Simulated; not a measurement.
**Moving the knobs of a GW run on H4C2SeSO2 (Pc)**

Aim: change settings of a G0W0 run on H4C2SeSO2 (Pc) and see what moves.

Program: an electronic-structure code. Level of theory: G0W0 on PBE, plane waves, PAW; PAW set soft_1. Results are calculated unless marked as measured.

Report form: the programs' logs are mostly left out.

### 1. Starting point

Symmetry: Pc, No. 7, monoclinic system. Conventional cell: a = 5.620 Å, b = 5.429 Å, c = 8.799 Å, α = 90.00°, β = 117.82°, γ = 90.00°. Nearest to H lie 1 C at 1.09 Å. Nearest to C lie 2 H at 1.09 Å and 1 S at 1.80 Å and 1 Se at 1.98 Å. Nearest to C lie 2 H at 1.09 Å and 1 S at 1.79 Å and 1 Se at 1.99 Å. Farther neighbours and most contacts between anions are not listed.

Geometry: measured cell, ions relaxed with PBE. The runs that relaxed it are not among those shown.

### 2. The base run: 2×2×2 mesh, 507 empty bands, screening to 96 eV, PAW set soft_1 files

G0W0 replaces the xc potential by the self-energy, built once from these orbitals. Only a window of levels is corrected, while the sums run over the empty bands that the input names. This step takes PAW set soft_1 files.

Input file input.yaml:

```yaml
crystal:
  lattice:
    - [5.6201, 0.0, 0.0]
    - [0.0, 5.429, 0.0]
    - [-4.1064155037, 0.0, 7.782155437]
  atoms:
    - { symbol: H, position: [0.9903275064, 0.7473635647, 0.4660418871] }
    - { symbol: H, position: [0.9903275064, 0.2526364353, 0.9660418871] }
    - { symbol: H, position: [0.9526666536, 0.4949916995, 0.3188623577] }
    - { symbol: H, position: [0.9526666536, 0.5050083005, 0.8188623577] }
    - { symbol: H, position: [0.3242621606, 0.9254302466, -0.0008390993] }
    - { symbol: H, position: [0.3242621606, 0.0745697534, 0.4991609007] }
    - { symbol: H, position: [0.4578783155, 0.1133202744, 0.1941292844] }
    - { symbol: H, position: [0.4578783155, 0.8866797256, 0.6941292844] }
    - { symbol: C, position: [0.8719629278, 0.6686019466, 0.3380623345] }
    - { symbol: C, position: [0.8719629278, 0.3313980534, 0.8380623345] }
    - { symbol: C, position: [0.4713629967, 0.9401030733, 0.1349322238] }
    - { symbol: C, position: [0.4713629967, 0.0598969267, 0.6349322238] }
    - { symbol: Se, position: [0.4847737869, 0.6468803937, 0.274117174] }
    - { symbol: Se, position: [0.4847737869, 0.3531196063, 0.774117174] }
    - { symbol: S, position: [0.8080090367, 0.8871242417, 0.1698405285] }
    - { symbol: S, position: [0.8080090367, 0.1128757583, 0.6698405285] }
    - { symbol: O, position: [0.9794800703, 0.1049310127, 0.2322299963] }
    - { symbol: O, position: [0.9794800703, 0.8950689873, 0.7322299963] }
    - { symbol: O, position: [0.8018265455, 0.7599013105, 0.0217933131] }
    - { symbol: O, position: [0.8018265455, 0.2400986895, 0.5217933131] }
kpoints:
  mp_grid: { grid: [2, 2, 2] }
hamiltonian:
  xc: pbe
  pseudopotentials: { kind: paw, paw: { folder: soft_1 } }
scf:
  occupations: { method: fixed }
gw:
  n_empty_bands: 507
  ecut_chi: 96
  qp_bands: [v4, c4]
  qp_kpoints: band_edges
  screening: { model: contour_deformation }
```

On the command line:

```
$ dft run input.yaml --threads 2 --pin off --max-ram 92160MiB --backend cuda --events-out ev --progress --plain --runs-dir out --devices 1 --max-vram 13GiB
```

Elapsed: 20 s, on 1 × NVIDIA H100 80GB HBM3 (shared by 6 runs) with 2 threads of AMD EPYC 7R13 (Zen 3), shared host; peak memory 1.8 GiB.

This step gave:

- bands summed: 553
- RPA ε∞ on this mesh (eigenvalues): 2.659, 2.870, 3.158
- plane waves in the screening matrix: 513
- q-points in the mesh: 8
- G0W0 gap on the mesh: 5.643 eV
- k of the valence top: -0.5, -0.5, 0
- k of the conduction bottom: -0.5, 0, 0
- starting gap on the mesh: 2.986 eV
- Z at the valence top: 0.8021
- Z at the conduction bottom: 0.8153
- least direct G0W0 gap on the computed points: 5.915 eV

The gap on the mesh goes from 2.99 eV to 5.64 eV, a correction of +2.66 eV. Between the two edge states, bare exchange in place of the xc potential would open the gap by 8.12 eV, and correlation takes back 5.47 eV.

### 3. Variant: accuracy level

input.yaml: that of step 2 with these lines changed.

```diff
@@ -34,4 +34,4 @@
 gw:
-  n_empty_bands: 507
-  ecut_chi: 96
+  n_empty_bands: 539
+  ecut_chi: 100
   qp_bands: [v4, c4]
@@ -39 +39,2 @@
   screening: { model: contour_deformation }
+accuracy: low
```

Wall time 17 s (1 × NVIDIA H100 80GB HBM3 (shared by 6 runs) with 2 threads); peak memory 1.8 GiB.

The G0W0 gap on the mesh is 5.649 eV.

Against the base:

| setting | base | variant |
| --- | --- | --- |
| empty bands | 507 | 539 |
| screening cutoff (eV) | 96 | 100 |
| accuracy | - | low |

| quantity | variant | base |
| --- | --- | --- |
| starting gap on the mesh | 2.986 | 2.986 |
| G0W0 gap on the mesh | 5.649 | 5.643 |
| least direct G0W0 gap on the computed points | 5.921 | 5.915 |
| Z at the valence top | 0.802 | 0.802 |
| Z at the conduction bottom | 0.815 | 0.815 |

### 4. Variant: plasmon pole at a typed frequency

input.yaml: that of step 3 with these lines changed.

```diff
@@ -38,3 +38,3 @@
   qp_kpoints: band_edges
-  screening: { model: contour_deformation }
-accuracy: low
+  screening: { model: godby_needs }
+  plasmon_pole_fit_frequency: 10
```

Run time: 25 s. Hardware: 1 × NVIDIA H100 80GB HBM3 (shared by 6 runs) with 2 threads; peak memory 1.9 GiB.

The G0W0 gap on the mesh is 5.597 eV.

Against the base:

| setting | base | variant |
| --- | --- | --- |
| empty bands | 507 | 539 |
| screening cutoff (eV) | 96 | 100 |
| frequency model | contour deformation | plasmon pole |
| plasmon pole fit frequency | - | 10 |

| quantity | variant | base |
| --- | --- | --- |
| starting gap on the mesh | 2.986 | 2.986 |
| G0W0 gap on the mesh | 5.597 | 5.643 |
| least direct G0W0 gap on the computed points | 5.872 | 5.915 |
| Z at the valence top | 0.800 | 0.802 |
| Z at the conduction bottom | 0.811 | 0.815 |

### 5. Results

| Item | Value |
| --- | --- |
| base | 5.64 eV, 20 s |
| accuracy level | 5.65 eV, 17 s |
| plasmon pole at a typed frequency | 5.60 eV, 25 s |

Accuracy level: the gap moves by +0.01 eV. The variant differs from the base in empty bands, screening cutoff and accuracy together, so the change can't be laid to one of them. Plasmon pole at a typed frequency: the gap moves by −0.05 eV. The variant differs from the base in empty bands, screening cutoff, frequency model and plasmon pole fit frequency together, so the change can't be laid to one of them. All runs here use a coarse mesh and modest cutoffs; they test settings and are not final values. The 2×2×2 mesh is coarse for this cell (its supercell is 11 Å along the shortest edge). The RPA ε∞ on it, from the PBE start, is 2.66, 2.87 and 3.16; such meshes misread the long-range screening, most where the gap is narrow. The many-body steps are scalar-relativistic: spin-orbit coupling is not in them.

[Paths, hosts, dates, memory and timing lines, banners, echoed tables and standing remarks are left out of the program output.]

[Logs are printed without paths, hosts, clocks, repeated set-up lines and the standing remarks that a program may print on its own settings, such as how far it seeks lower states.]

[Runs of the session that timed out or met a known fault of the program may be left out.]

[Cells called generated may have been cut or substituted from an entry of the Crystallography Open Database or the Materials Project.]

[Hosts, paths, dates, database ids (printed as entryN), source tags and the programs' standing remarks are cut or masked in the printed files.]
